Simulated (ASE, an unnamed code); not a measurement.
# NaC3O3 (Fddd) (112 atoms): geometry optimisation

Wanted: the relaxed structure of NaC3O3 (Fddd) (112 atoms) and its electronic structure.

Method: Kohn-Sham DFT, r2SCAN, PAW (set soft_2), plane waves, in the unnamed code.

### 1. The structure

The cell holds 112 atoms: 16 Na, 48 C and 48 O. Its edges and angles: a = 7.925 Å, b = 11.483 Å, c = 14.321 Å, α = 90.0°, β = 90.0°, γ = 90.0°. It derives from NaC3O3 (Fddd), repeated 1×1×1. NaC3O3, space group Fddd, structure from the Crystallography Open Database, 1 x 1 x 1 conventional cells; every coordinate displaced by a Gaussian of 0.06 Å.

### 2. Single point at the start

The forces at the start show how far the geometry lies from a minimum of this functional.

input.yaml

```yaml
crystal:
  lattice:
    - [7.9248, 0.0, 0.0]
    - [0.0, 11.4835, 0.0]
    - [0.0, 0.0, 14.3208]
  atoms:
    - { symbol: Na, position: [0.74508, 0.89717, 0.24652] }
    - { symbol: Na, position: [0.25329, 0.09813, 0.25105] }
    - { symbol: Na, position: [0.24923, 0.89861, 0.75306] }
    - { symbol: Na, position: [0.74521, 0.10064, 0.75611] }
    [... 102 atom lines left out ...]
    - { symbol: O, position: [0.54364, 0.22329, 0.6586] }
    - { symbol: O, position: [0.45864, 0.77389, 0.65387] }
    - { symbol: O, position: [0.80277, 0.02786, 0.90625] }
    - { symbol: O, position: [0.70534, 0.48093, 0.90912] }
    - { symbol: O, position: [0.70581, 0.02483, 0.59711] }
    - { symbol: O, position: [0.79436, 0.48868, 0.59244] }
kpoints:
  mp_grid: { grid: [2, 1, 1] }
hamiltonian:
  xc: r2scan
scf:
  occupations: { method: fermi_dirac, width: 0.05 }
output:
  forces: true
  stress: true
  populations: intrinsic
  dos:
    method: { smearing: { sigma: 0.15 } }
    de: 0.1
    projected: { site_lists: { C: [C], Na: [Na], O: [O] } }
  eigenvalues: true
```

Launch:

```console
$ dft run input.yaml --threads 8 --pin off --max-ram 15872MiB --backend cpu --events-out ev --progress --plain --runs-dir out
```

Elapsed: 58 s, on 8 threads of Arm Neoverse V2, shared host; peak memory 7.8 GiB; 7.4 min of CPU time.

Numbers from this run:

| Property | Result |
| --- | --- |
| free energy | -63152.3073 eV |
| free energy per atom | -563.8599 eV/atom |
| SCF cycles | 14 |
| pressure | 4.025 GPa |
| r.m.s. force component | 4.138 eV/Å |
| longest force | 27.77 eV/Å |
| Fermi energy | 3.555 eV |
| gap (highest filled to lowest empty level) | 0.4956 eV |

The r.m.s. force component of 4.1 eV/Å and the pressure of 4.0 GPa set the starting point.

Length of the force by element:

```
element  coordination  atoms  mean length of the force (eV/Å)  spread   least   most
      C           all     48                             6.99    5.73    1.23   27.8
     Na           all     16                            0.306   0.185  0.0271  0.804
      O           all     48                             4.88    3.77   0.746   17.9
```

### 3. Relaxation

With the cell held, the atoms are moved downhill towards a nearby minimum.

input.yaml, the sections that differ from step 2:

```yaml
output:
  forces: true
relax:
  f_tol: 0.05
  max_steps: 84
# crystal, kpoints, hamiltonian, scf: as in step 2
```

Wall time 2.2 min (8 threads); peak memory 7.8 GiB; 17 min of CPU time.

The steps of the relaxation:

```
step  energy less that of the first step (eV)  largest force component (eV/Å)
   1                                   0.0000                         27.5967
   2                                 -18.7042                          7.2957
   3                                 -22.8174                          0.2746
   4                                 -22.9035                          0.0283
   5                                 -22.9035                          0.0283
```

The atoms that moved most (Å):

```
atom      dx      dy      dz  length
Na13  -0.029   0.198   0.209   0.290
 C36   0.057   0.171  -0.086   0.200
 C46  -0.036  -0.069   0.182   0.198
 C56   0.024  -0.168   0.028   0.172
Na16   0.034   0.000   0.169   0.172
 C39  -0.095   0.027  -0.138   0.170
O100  -0.006   0.072  -0.153   0.169
 O84   0.141  -0.004  -0.093   0.168
```

The relaxation changed the energy by -204 meV/atom, and atoms moved by 0.11 Å r.m.s., 0.29 Å at most.

### 4. Local order after relaxation

Bonds before and after, by the cutoffs listed below:

```
pair  bonds before  bonds after  mean before (Å)  mean after (Å)  spread before (Å)  spread after (Å)
 C-C            48           48            1.477           1.473              0.096             0.001
 C-O            48           48            1.249           1.242              0.088             0.001
```

Density 2.18 g/cm³, 11.64 Å³ an atom.

Pair distribution functions g(r), in bins of 0.2 Å:

```
r (Å)  total   C-C   C-O  C-Na   O-O  O-Na  Na-Na
 1.20   2.65  0.00  7.20  0.00  0.00  0.00   0.00
 1.40   1.82  9.95  0.00  0.00  0.00  0.00   0.00
 1.60   0.00  0.00  0.00  0.00  0.00  0.00   0.00
 1.80   0.00  0.00  0.00  0.00  0.00  0.00   0.00
 2.00   0.00  0.00  0.00  0.00  0.00  0.00   0.00
 2.20   0.00  0.00  0.00  0.00  0.00  0.00   0.00
 2.40   2.29  0.00  3.87  0.00  0.00  7.05   0.00
 2.60   1.07  3.39  0.00  0.00  0.25  3.31   0.00
 2.80   0.88  0.00  0.00  0.00  3.27  2.29   0.00
 3.00   0.61  1.25  0.78  0.00  0.26  0.39   0.00
 3.20   1.73  0.00  1.12  7.52  2.12  0.00   0.00
 3.40   0.86  1.30  0.78  0.96  0.88  0.00   2.85
 3.60   1.40  0.57  2.23  0.00  2.60  0.00   0.00
 3.80   0.43  0.51  0.88  0.00  0.09  0.00   0.00
 4.00   0.45  1.75  0.10  0.00  0.37  0.00   1.22
 4.20   0.83  0.00  1.34  1.68  0.41  0.00   2.59
 4.40   1.35  0.38  1.78  2.38  1.14  1.01   0.00
 4.60   1.69  1.00  1.71  3.62  1.48  0.85   3.04
 4.80   0.91  0.57  0.73  0.00  1.45  2.20   0.00
 5.00   1.38  1.23  0.99  0.00  0.86  4.28   5.03
 5.20   0.90  1.06  0.63  0.17  1.45  1.51   0.15
 5.40   0.68  0.47  0.52  1.80  1.00  0.00   0.00
 5.60   0.85  1.66  0.46  3.03  0.00  0.00   0.00
 5.80   0.99  1.01  1.46  0.25  1.27  0.00   0.00
 6.00   0.73  0.77  0.76  0.36  1.42  0.02   0.00
 6.20   0.84  1.11  1.00  0.26  0.53  1.12   0.00
 6.40   1.31  1.10  1.68  1.85  0.73  1.08   0.00
 6.60   0.80  0.84  0.85  0.12  0.49  1.64   1.38
```

Bonds by pair of elements; cutoffs follow the first minimum of g(r), held within bounds set by covalent radii, and pairs that aren't listed don't count as bonded:

```
pair A-B  cutoff (Å)  bonds  mean length (Å)  spread (Å)  shortest (Å)  B about A  A about B
     C-C        1.88     48             1.47       0.001          1.47          2          2
     C-O        1.62     48             1.24       0.001          1.24          1          1
    O-Na        2.73     96             2.50       0.046          2.45          2          6
```

The cutoff for O-Na falls short of the minimum of g(r), so counts run low and odd coordinations can be artefacts.

How many atoms have how many bonded neighbours:

```
element  mean   3   6
      C     3  48   0
     Na     6   0  16
      O     3  48   0
```

Bond angles, per cent of each kind in bins of 5°:

```
angle (°)  O-Na-O  C-O-Na  C-C-O  Na-O-Na  C-C-C
    65–70    20.0     0.0    0.0      0.0    0.0
    70–75     6.7     0.0    0.0      0.0    0.0
    75–80     0.0     0.0    0.0      0.0    0.0
    80–85     0.0     0.0    0.0      0.0    0.0
    85–90    13.8     0.0    0.0      0.0    0.0
    90–95    12.9     0.0    0.0      0.0    0.0
   95–100     0.0     0.0    0.0      0.0    0.0
  100–105     0.0     0.0    0.0      0.0    0.0
  105–110     4.2    13.5    0.0     35.4    0.0
  110–115     2.5    86.5    0.0     31.2    0.0
  115–120     0.0     0.0   33.3      0.0  100.0
  120–125     6.7     0.0   66.7      0.0    0.0
  125–130    13.3     0.0    0.0      0.0    0.0
  130–135     6.7     0.0    0.0      0.0    0.0
  135–140     0.0     0.0    0.0     33.3    0.0
  140–145    13.3     0.0    0.0      0.0    0.0
```

Bond angles (no mean is given where the spread exceeds 20°):

```
  angle  count  mean (°)  spread (°)
 O-Na-O    240         -           -
 C-O-Na     96       111           1
  C-C-O     96       120         0.4
Na-O-Na     48       120        13.7
  C-C-C     48       120         0.2
```

Rings of the network by King's shortest-path rule, up to 12 atoms, one path for each pair of neighbours; H, halogens, alkali and alkaline-earth atoms are left out, and the last column divides by all other atoms, bonded or not:

```
ring size (atoms)  rings  per network atom
                6      8             0.083
```

All rings counted have 6 atoms.

### 5. Single point at the relaxed geometry

One more single point at the end of the walk gives the fuller output and checks the residual forces.

input.yaml

```yaml
crystal:
  lattice:
    - [7.9248, 0.0, 0.0]
    - [0.0, 11.4835, 0.0]
    - [0.0, 0.0, 14.3208]
  atoms:
    - { symbol: Na, position: [0.74535, 0.89677, 0.2516] }
    - { symbol: Na, position: [0.24574, 0.10319, 0.24963] }
    - { symbol: Na, position: [0.24743, 0.89491, 0.7513] }
    - { symbol: Na, position: [0.7474, 0.10107, 0.7499] }
    [... 102 atom lines left out ...]
    - { symbol: O, position: [0.54787, 0.22862, 0.6538] }
    - { symbol: O, position: [0.45475, 0.7651, 0.66035] }
    - { symbol: O, position: [0.79209, 0.02018, 0.90779] }
    - { symbol: O, position: [0.70948, 0.47815, 0.90608] }
    - { symbol: O, position: [0.70081, 0.01554, 0.594] }
    - { symbol: O, position: [0.8028, 0.48284, 0.59181] }
kpoints:
  mp_grid: { grid: [2, 1, 1] }
hamiltonian:
  xc: r2scan
scf:
  occupations: { method: fermi_dirac, width: 0.05 }
output:
  forces: true
  stress: true
  populations: true
  dos:
    method: { smearing: { sigma: 0.15 } }
    de: 0.1
    projected: { site_lists: { C: [C], Na: [Na], O: [O] } }
  eigenvalues: true
  write_density: true
  write_potential: true
  volumetric_format: npy
  elf: true
```

Run time: 54 s. Hardware: 8 threads; peak memory 7.8 GiB.

The run gave:

```
free energy                                      : -63175.2108 eV
free energy per atom                             : -564.0644 eV/atom
SCF cycles                                       : 11
pressure                                         : -0.4993 GPa
r.m.s. force component                           : 0.00929 eV/Å
longest force                                    : 0.03297 eV/Å
Fermi energy                                     : 3.647 eV
gap (highest filled to lowest empty level) : 1.108 eV
spilling of the projection                       : 0.008602
```

Löwdin charges by element (they lack the spilled electrons, 0.048 e an atom on average):

```
element  coordination  atoms  mean charge (e)  spread   least    most
      C           all     48            0.299  0.0027   0.295   0.302
     Na           all     16            0.776  1.0e-4   0.776   0.776
      O           all     48           -0.446  0.0041  -0.452  -0.439
```

States in the cell by windows of 1 eV, zero at the Fermi level; the larger projections on atomic orbitals stand beside the total:

```
from (eV)  to (eV)  total   O p   C p  O s   C s
      -18      -17    0.0   0.0   0.0  0.0   0.0
      -17      -16   16.0   0.2   7.9  2.1   5.6
      -16      -14    0.0   0.0   0.0  0.0   0.0
      -14      -13   31.9   1.8  13.0  4.9  11.8
      -13      -12    0.1   0.0   0.1  0.0   0.1
      -12      -11    0.0   0.0   0.0  0.0   0.0
      -11      -10   32.0   6.4  16.5  4.3   4.2
      -10       -9   16.0   3.9  11.9  0.0   0.0
       -9       -8    4.6   1.9   2.3  0.2   0.0
       -8       -7   45.4  25.8  11.4  5.5   1.0
       -7       -6   80.4  48.7  22.6  6.8   0.6
       -6       -5   17.2   9.8   7.1  0.2   0.0
       -5       -4   37.7  29.3   8.1  0.1   0.0
       -4       -3   36.3  32.2   2.8  0.1   0.9
       -3       -2   49.9  41.0   5.3  0.1   2.7
       -2       -1   19.7  13.9   4.8  0.0   0.1
       -1        0   12.8   8.5   3.8  0.0   0.0
        0        1   21.1  10.0  10.5  0.0   0.0
        1        2   10.9   5.3   5.2  0.0   0.0
        2        4    0.0   0.0   0.0  0.0   0.0
        4        5   26.6   5.7  18.7  0.3   0.1
```

Between -26 and -18 eV lie 192 more states.

The stored curve holds about 592 of the 624 electrons; the rest, give or take the few that broadening carries across the Fermi level, lie in deeper levels below its range.

The levels nearest the highest filled one (over half full), pooled over k-points and spins:

```
level less the highest filled one (eV)  occupation
                                -0.328           2
                                -0.184           2
                                -0.181           2
                                -0.106           2
                               -0.0018           2
                                     0           2
                                  1.11           0
                                  1.11           0
                                  1.23           0
                                  1.24           0
                                  1.26           0
                                  1.30           0
```

Mean Löwdin charges: C +0.30, Na +0.78, O -0.45 e (they miss 0.86 % of the electrons, so they add up to more than the cell's charge).

### 6. Summary of results

| Quantity | Value |
| --- | --- |
| energy change in the relaxation | -204.5 meV/atom |
| r.m.s. displacement | 0.111 Å |
| largest displacement | 0.29 Å |
| free energy per atom | -564.0644 eV/atom |
| density | 2.182 g/cm³ |
| pressure | -0.4993 GPa |
| r.m.s. force component | 0.00929 eV/Å |
| gap (highest filled to lowest empty level) | 1.108 eV |
| wall time of the 3 DFT runs | 4.1 min |

Relaxation lowers the energy by 204 meV/atom and moves atoms by 0.11 Å r.m.s.; the r.m.s. force component goes from 4.1 to 0.0093 eV/Å, the pressure goes from 4.0 to -0.50 GPa, and the gap from 0.496 to 1.11 eV. The r.m.s. move is of the size of the random displacements put into the start (0.104 Å r.m.s. in three dimensions). First to last step the energy falls by 22.903 eV; the largest move, 0.29 Å, is that of Na13. The C-O bonds change most in mean length: from 1.249 Å (spread 0.088) to 1.242 Å (spread 0.001). Between filled and empty levels lie 1.11 eV on the run's k-points; the mesh holds the band edges only if they fold onto it, so the gap at this level can be narrower or closed, while semilocal functionals tend to narrow gaps against experiment.

**Limits.** Forces of over 1 eV/Å at the start, largest on C, show that the listed positions lie far from a minimum at this level.

[Logs are printed without paths, hosts, clocks, repeated set-up lines and the standing remarks that a program may print on its own settings, such as how far it seeks lower states.]

[Hosts, paths, dates, database ids (printed as entryN), source tags and the programs' standing remarks are cut or masked in the printed files.]
